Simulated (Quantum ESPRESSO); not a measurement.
# Monolayer TlF: surface electronic structure, part 10 of 11

Aim: the bands that angle-resolved photoemission would see on monolayer TlF, and the vacuum level.

Quantum ESPRESSO 7.5; DFT, PBE, plane waves, ultrasoft GBRV pseudopotentials, scalar-relativistic (the session's first sound run).

So far, gap on the k-mesh (eV): step 2 (the crystal that the slab is cut from) 1.94; step 3 (relaxing the atoms) 2.71; step 8 (with spin–orbit coupling: self-consistent run) 2.65; step 11 (before relaxation: self-consistent run) 2.71.

## 14. Constant-energy maps: self-consistent run

Analysers record intensity over the zone at fixed energy, so the same weights are taken on a square grid of wave vectors.

The input, scf.in:

```
&control
  calculation = 'scf'
  prefix = 'pes'
  outdir = './tmp'
  pseudo_dir = './pp'
  tprnfor = .true.
/
&system
  ibrav = 0
  nat = 2
  ntyp = 2
  ecutwfc = 40.0
  ecutrho = 200.0
  occupations = 'smearing'
  nbnd = 18
  smearing = 'fd'
  degauss = 0.00147
/
&electrons
  conv_thr = 2e-09
  mixing_beta = 0.3
  electron_maxstep = 120
  mixing_mode = 'local-TF'
/
ATOMIC_SPECIES
Tl 204.3800 tl_pbe_v1.2.uspp.F.UPF
F 18.9984 f_pbe_v1.4.uspp.F.UPF
CELL_PARAMETERS angstrom
 3.775825430 -0.000000000 0.000000000
 -0.222641550 3.769255500 0.000000000
 0.000000000 0.000000000 14.999998930
ATOMIC_POSITIONS crystal
Tl 0.500000000 0.500000000 0.500000050
F 0.000000000 0.000000000 0.500000050
K_POINTS automatic
8 8 1 0 0 0
```

Started as:

```bash
OMP_NUM_THREADS=1 mpirun -n 8 pw.x -nk 8 -in scf.in > scf.out
```

The log of the run:

```text
[banner, memory and clock lines left out]
Program PWSCF v.7.5 starts

          URL

     Message from routine setup:
     using ibrav=0 with symmetry is DISCOURAGED, use correct ibrav instead

     G-vector sticks info

     bravais-lattice index     =            0
     lattice parameter (alat)  =       7.1353  a.u.
     unit-cell volume          =    1440.6395 (a.u.)^3
     number of atoms/cell      =            2
     number of atomic types    =            2
     number of electrons       =        20.00
     number of Kohn-Sham states=           18
     kinetic-energy cutoff     =      40.0000  Ry
     charge density cutoff     =     200.0000  Ry
     scf convergence threshold =      2.0E-09
     mixing beta               =       0.3000
     number of iterations used =            8  local-TF  mixing
     Exchange-correlation=  SLA  PW   PBX  PBC
                           (   1   4   3   4   0   0   0)

     celldm(1)=   7.135276  celldm(2)=   0.000000  celldm(3)=   0.000000
     celldm(4)=   0.000000  celldm(5)=   0.000000  celldm(6)=   0.000000

     crystal axes: (cart. coord. in units of alat)
               a(1) = (   1.000000  -0.000000   0.000000 )
               a(2) = (  -0.058965   0.998260   0.000000 )
               a(3) = (   0.000000   0.000000   3.972641 )

     reciprocal axes: (cart. coord. in units 2 pi/alat)
               b(1) = (  1.000000  0.059068 -0.000000 )
               b(2) = (  0.000000  1.001743 -0.000000 )
               b(3) = ( -0.000000 -0.000000  0.251722 )

     PseudoPot. # 1 for Tl read from file:
     ./pp/tl_pbe_v1.2.uspp.F.UPF
     Pseudo is Ultrasoft + core correction, Zval = 13.0
     Generated by new atomic code, or converted to UPF format
     Using radial grid of  899 points,  6 beta functions with:
                l(1) =   0
                l(2) =   0
                l(3) =   1
                l(4) =   1
                l(5) =   2
                l(6) =   2
     Q(r) pseudized with  6 coefficients,  rinner =    1.100   1.100   1.100
                                                       1.100   1.100

     PseudoPot. # 2 for F  read from file:
     ./pp/f_pbe_v1.4.uspp.F.UPF
     Pseudo is Ultrasoft, Zval =  7.0
     Generated by new atomic code, or converted to UPF format
     Using radial grid of  799 points,  4 beta functions with:
                l(1) =   0
                l(2) =   0
                l(3) =   1
                l(4) =   1
     Q(r) pseudized with  8 coefficients,  rinner =    0.950   0.950   0.950

     atomic species   valence    mass     pseudopotential
     Tl               13.00   204.38000     Tl( 1.00)
     F                 7.00    18.99840     F ( 1.00)

      4 Sym. Ops., with inversion, found

   Cartesian axes

     site n.     atom                  positions (alat units)
         1        Tl     tau(   1) = (   0.4705175   0.4991300   1.9863207  )
         2        F      tau(   2) = (   0.0000000   0.0000000   1.9863207  )

     number of k points=    34  Fermi-Dirac smearing, width (Ry)=  0.0015
                       cart. coord. in units 2pi/alat
        k(    1) = (   0.0000000   0.0000000   0.0000000), wk =   0.0312500
        k(    2) = (   0.0000000   0.1252179   0.0000000), wk =   0.0625000
        k(    3) = (   0.0000000   0.2504358   0.0000000), wk =   0.0625000
        k(    4) = (   0.0000000   0.3756536   0.0000000), wk =   0.0625000
        k(    5) = (   0.0000000  -0.5008715   0.0000000), wk =   0.0312500
        k(    6) = (   0.1250000   0.0073835   0.0000000), wk =   0.0625000
        k(    7) = (   0.1250000   0.1326014   0.0000000), wk =   0.0625000
        k(    8) = (   0.1250000   0.2578192   0.0000000), wk =   0.0625000
        k(    9) = (   0.1250000   0.3830371   0.0000000), wk =   0.0625000
        k(   10) = (   0.1250000  -0.4934880   0.0000000), wk =   0.0625000
        k(   11) = (   0.1250000  -0.3682702   0.0000000), wk =   0.0625000
        k(   12) = (   0.1250000  -0.2430523   0.0000000), wk =   0.0625000
        k(   13) = (   0.1250000  -0.1178344   0.0000000), wk =   0.0625000
        k(   14) = (   0.2500000   0.0147669   0.0000000), wk =   0.0625000
        k(   15) = (   0.2500000   0.1399848   0.0000000), wk =   0.0625000
        k(   16) = (   0.2500000   0.2652027   0.0000000), wk =   0.0625000
[...]
k(   27) = (   0.3750000  -0.3535032   0.0000000), wk =   0.0625000
        k(   28) = (   0.3750000  -0.2282853   0.0000000), wk =   0.0625000
        k(   29) = (   0.3750000  -0.1030675   0.0000000), wk =   0.0625000
        k(   30) = (  -0.5000000  -0.0295339   0.0000000), wk =   0.0312500
        k(   31) = (  -0.5000000   0.0956840   0.0000000), wk =   0.0625000
        k(   32) = (  -0.5000000   0.2209019   0.0000000), wk =   0.0625000
        k(   33) = (  -0.5000000   0.3461197   0.0000000), wk =   0.0625000
        k(   34) = (  -0.5000000  -0.5304054   0.0000000), wk =   0.0312500

     Dense  grid:    68735 G-vectors     FFT dimensions: (  36,  36, 128)

     Smooth grid:    49269 G-vectors     FFT dimensions: (  30,  30, 120)

     Check: negative core charge=   -0.000005

     Initial potential from superposition of free atoms

     starting charge      19.9951, renormalised to      20.0000

     negative rho (up, down):  5.328E-02 0.000E+00
     Starting wfcs are   13 randomized atomic wfcs +    5 random wfcs

     per-process dynamical memory:    50.8 Mb

     Self-consistent Calculation

     iteration #  1     ecut=    40.00 Ry     beta= 0.30
     Davidson diagonalization with overlap
     ethr =  1.00E-02,  avg # of iterations =  8.9

     negative rho (up, down):  5.237E-02 0.000E+00

     total energy              =    -193.70922242 Ry
     estimated scf accuracy    <       0.37109724 Ry

     iteration #  2     ecut=    40.00 Ry     beta= 0.30
     Davidson diagonalization with overlap
     ethr =  1.86E-03,  avg # of iterations =  1.0

     negative rho (up, down):  5.164E-02 0.000E+00

     total energy              =    -193.63835225 Ry
     estimated scf accuracy    <       0.18564256 Ry

     iteration #  3     ecut=    40.00 Ry     beta= 0.30
     Davidson diagonalization with overlap
     ethr =  9.28E-04,  avg # of iterations =  2.2

     negative rho (up, down):  5.185E-02 0.000E+00

     total energy              =    -193.65825829 Ry
     estimated scf accuracy    <       0.02954256 Ry

     iteration #  4     ecut=    40.00 Ry     beta= 0.30
     Davidson diagonalization with overlap
     ethr =  1.48E-04,  avg # of iterations =  7.2

     negative rho (up, down):  5.164E-02 0.000E+00

[...]
negative rho (up, down):  5.302E-02 0.000E+00

     total energy              =    -193.65546976 Ry
     estimated scf accuracy    <       0.00000200 Ry

     iteration # 20     ecut=    40.00 Ry     beta= 0.30
     Davidson diagonalization with overlap
     ethr =  9.99E-09,  avg # of iterations =  1.0

     negative rho (up, down):  5.300E-02 0.000E+00

     total energy              =    -193.65546975 Ry
     estimated scf accuracy    <       0.00000122 Ry

     iteration # 21     ecut=    40.00 Ry     beta= 0.30
     Davidson diagonalization with overlap
     ethr =  6.09E-09,  avg # of iterations =  1.6

     negative rho (up, down):  5.296E-02 0.000E+00

     total energy              =    -193.65546989 Ry
     estimated scf accuracy    <       0.00000024 Ry

     iteration # 22     ecut=    40.00 Ry     beta= 0.30
     Davidson diagonalization with overlap
     ethr =  1.21E-09,  avg # of iterations =  2.0

     negative rho (up, down):  5.295E-02 0.000E+00

     total energy              =    -193.65546984 Ry
     estimated scf accuracy    <       0.00000019 Ry

     iteration # 23     ecut=    40.00 Ry     beta= 0.30
     Davidson diagonalization with overlap
     ethr =  9.47E-10,  avg # of iterations =  2.0

     negative rho (up, down):  5.295E-02 0.000E+00

     total energy              =    -193.65546989 Ry
     estimated scf accuracy    <          3.9E-09 Ry

     iteration # 24     ecut=    40.00 Ry     beta= 0.30
     Davidson diagonalization with overlap
     ethr =  1.97E-11,  avg # of iterations =  4.1

     negative rho (up, down):  5.295E-02 0.000E+00

     total energy              =    -193.65546989 Ry
     estimated scf accuracy    <          2.2E-09 Ry

     iteration # 25     ecut=    40.00 Ry     beta= 0.30
     Davidson diagonalization with overlap
     ethr =  1.11E-11,  avg # of iterations =  2.0

     negative rho (up, down):  5.295E-02 0.000E+00

     End of self-consistent calculation

          k = 0.0000 0.0000 0.0000 (  6151 PWs)   bands (ev):

   -23.4883 -12.4056 -12.3844 -12.3259 -12.2889 -12.0866  -6.8105  -5.3834
    -5.1357  -5.1113  -0.0262   1.5087   2.6806   2.7354   5.5711   5.8798
     5.9429   6.4887

          k = 0.0000 0.1252 0.0000 (  6160 PWs)   bands (ev):

   -23.4802 -12.4138 -12.3589 -12.3340 -12.2943 -12.1166  -7.0487  -5.1826
    -5.0661  -4.8687   0.0606   1.6694   2.8243   2.8775   4.7776   5.6736
     6.0745   6.2302

          k = 0.0000 0.2504 0.0000 (  6146 PWs)   bands (ev):

   -23.4606 -12.4410 -12.3615 -12.2983 -12.2917 -12.1869  -7.4063  -4.9688
    -4.9562  -4.0940   0.3035   2.0983   2.7287   3.2401   3.5737   5.7909
     5.9678   6.5896

          k = 0.0000 0.3757 0.0000 (  6156 PWs)   bands (ev):

   -23.4409 -12.4712 -12.3927 -12.2981 -12.2565 -12.2231  -7.6391  -4.8452
    -4.7771  -3.2197   0.6191   1.0997   3.0375   3.8235   4.2821   5.2823
     5.6496   5.7886

          k = 0.0000-0.5009 0.0000 (  6170 PWs)   bands (ev):

   -23.4327 -12.4845 -12.4061 -12.2976 -12.2833 -12.1963  -7.7152  -4.7989
    -4.6974  -2.7333   0.3729   0.7858   4.1019   4.1157   4.2443   5.1213
     5.3172   5.4988

          k = 0.1250 0.0074 0.0000 (  6160 PWs)   bands (ev):

   -23.4802 -12.4138 -12.3589 -12.3340 -12.2943 -12.1166  -7.0487  -5.1826
    -5.0661  -4.8687   0.0606   1.6694   2.8243   2.8775   4.7776   5.6736
     6.0745   6.2302

          k = 0.1250 0.1326 0.0000 (  6158 PWs)   bands (ev):

   -23.4704 -12.4107 -12.3441 -12.3371 -12.3051 -12.1573  -7.2304  -5.2059
    -5.0164  -4.4014   0.1547   1.8480   2.9849   3.0325   4.6237   4.9562
     5.7911   6.3972

          k = 0.1250 0.2578 0.0000 (  6161 PWs)   bands (ev):

   -23.4526 -12.4294 -12.3601 -12.3127 -12.2833 -12.2095  -7.4274  -5.1780
    -4.9173  -3.6782   0.4186   2.2592   2.8179   3.4221   3.7115   4.8378
     5.9293   6.8734

          k = 0.1250 0.3830 0.0000 (  6159 PWs)   bands (ev):

[...]
5.3915   5.7503

          k = 0.1250-0.4935 0.0000 (  6145 PWs)   bands (ev):

[...]
5.2799   5.5525

          k = 0.1250-0.3683 0.0000 (  6137 PWs)   bands (ev):

[...]
5.4554   5.9662

          k = 0.1250-0.2431 0.0000 (  6137 PWs)   bands (ev):

[...]
5.9412   6.7693

          k = 0.1250-0.1178 0.0000 (  6135 PWs)   bands (ev):

[...]
5.7806   6.3145

          k = 0.2500 0.0148 0.0000 (  6146 PWs)   bands (ev):

[...]
5.9678   6.5896

          k = 0.2500 0.1400 0.0000 (  6161 PWs)   bands (ev):

[...]
5.9293   6.8733

          k = 0.2500 0.2652 0.0000 (  6176 PWs)   bands (ev):

[...]
k = 0.2500 0.3904 0.0000 (  6175 PWs)   bands (ev):

[...]
k = 0.2500-0.4861 0.0000 (  6170 PWs)   bands (ev):

[...]
k = 0.2500-0.3609 0.0000 (  6151 PWs)   bands (ev):

[...]
k = 0.2500-0.2357 0.0000 (  6154 PWs)   bands (ev):

[...]
k = 0.2500-0.1105 0.0000 (  6137 PWs)   bands (ev):

[...]
k = 0.3750 0.0222 0.0000 (  6156 PWs)   bands (ev):

[...]
k = 0.3750 0.1474 0.0000 (  6159 PWs)   bands (ev):

[...]
k = 0.3750 0.2726 0.0000 (  6175 PWs)   bands (ev):

[...]
k = 0.3750 0.3978 0.0000 (  6186 PWs)   bands (ev):

[...]
k = 0.3750-0.4787 0.0000 (  6167 PWs)   bands (ev):

[...]
k = 0.3750-0.3535 0.0000 (  6146 PWs)   bands (ev):

[...]
6.5714   6.5759

          k = 0.3750-0.2283 0.0000 (  6151 PWs)   bands (ev):

[...]
5.9057   6.5261

          k = 0.3750-0.1031 0.0000 (  6137 PWs)   bands (ev):

[...]
5.4554   5.9662

          k =-0.5000-0.0295 0.0000 (  6170 PWs)   bands (ev):

[...]
5.3172   5.4988

          k =-0.5000 0.0957 0.0000 (  6145 PWs)   bands (ev):

   -23.4332 -12.4563 -12.4033 -12.3083 -12.2539 -12.1813  -7.5856  -4.9125
    -4.7987  -2.9467   0.6978   0.9418   4.2041   4.2451   4.4148   4.8850
     5.2799   5.5525

          k =-0.5000 0.2209 0.0000 (  6170 PWs)   bands (ev):

   -23.4344 -12.4000 -12.3983 -12.3327 -12.1808 -12.1345  -7.1922  -5.3709
    -4.7982  -3.5596   1.3740   1.4495   3.6522   4.6697   4.7120   5.0495
     5.7345   5.9471

          k =-0.5000 0.3461 0.0000 (  6167 PWs)   bands (ev):

   -23.4356 -12.3990 -12.3600 -12.3511 -12.1031 -12.0720  -6.5482  -5.7712
    -4.7977  -4.4523   1.9389   2.1678   3.0336   5.3286   5.4238   5.9018
     6.2381   6.5797

          k =-0.5000-0.5304 0.0000 (  6172 PWs)   bands (ev):

   -23.4361 -12.4028 -12.3554 -12.3473 -12.0696 -12.0422  -5.9931  -5.8820
    -5.1620  -4.7975   2.2495   2.3382   3.0060   5.6975   6.2594   6.2867
     6.5617   6.8682

     the Fermi energy is    -2.2953 ev

!    total energy              =    -193.65546989 Ry
     estimated scf accuracy    <          4.2E-10 Ry
     smearing contrib. (-TS)   =      -0.00000000 Ry
     internal energy E=F+TS    =    -193.65546989 Ry

     The total energy is F=E-TS. E is the sum of the following terms:
     one-electron contribution =    -408.96335036 Ry
     hartree contribution      =     213.53436678 Ry
     xc contribution           =     -71.41557723 Ry
     ewald contribution        =      73.18909091 Ry

     convergence has been achieved in  25 iterations

     negative rho (up, down):  5.295E-02 0.000E+00

     Forces acting on atoms (cartesian axes, Ry/au):

     atom    1 type  1   force =     0.00000000    0.00000000    0.00000000
     atom    2 type  2   force =     0.00000000    0.00000000    0.00000000

     Total force =     0.000000     Total SCF correction =     0.000000

     XML data file, charge density, pseudopotentials, collected wavefunctions

                                        0.00s GPU  (     444 calls)
```

Wall time 47 s (8 MPI ranks of Arm Neoverse N1, shared host).

Numbers from this step:

```
Fermi energy : -2.295 eV
```

(Part 10 of 11 ends here.)

[Logs are printed without paths, hosts, clocks, repeated set-up lines and the standing remarks that a program may print on its own settings, such as how far it seeks lower states.]

[Hosts, paths, dates, database ids (printed as entryN), source tags and the programs' standing remarks are cut or masked in the printed files.]

[Maps of the electrostatic potential energy from the unnamed code leave out the sawtooth potential of an applied field or a dipole correction, so their vacuum need not be flat; work functions include it.]
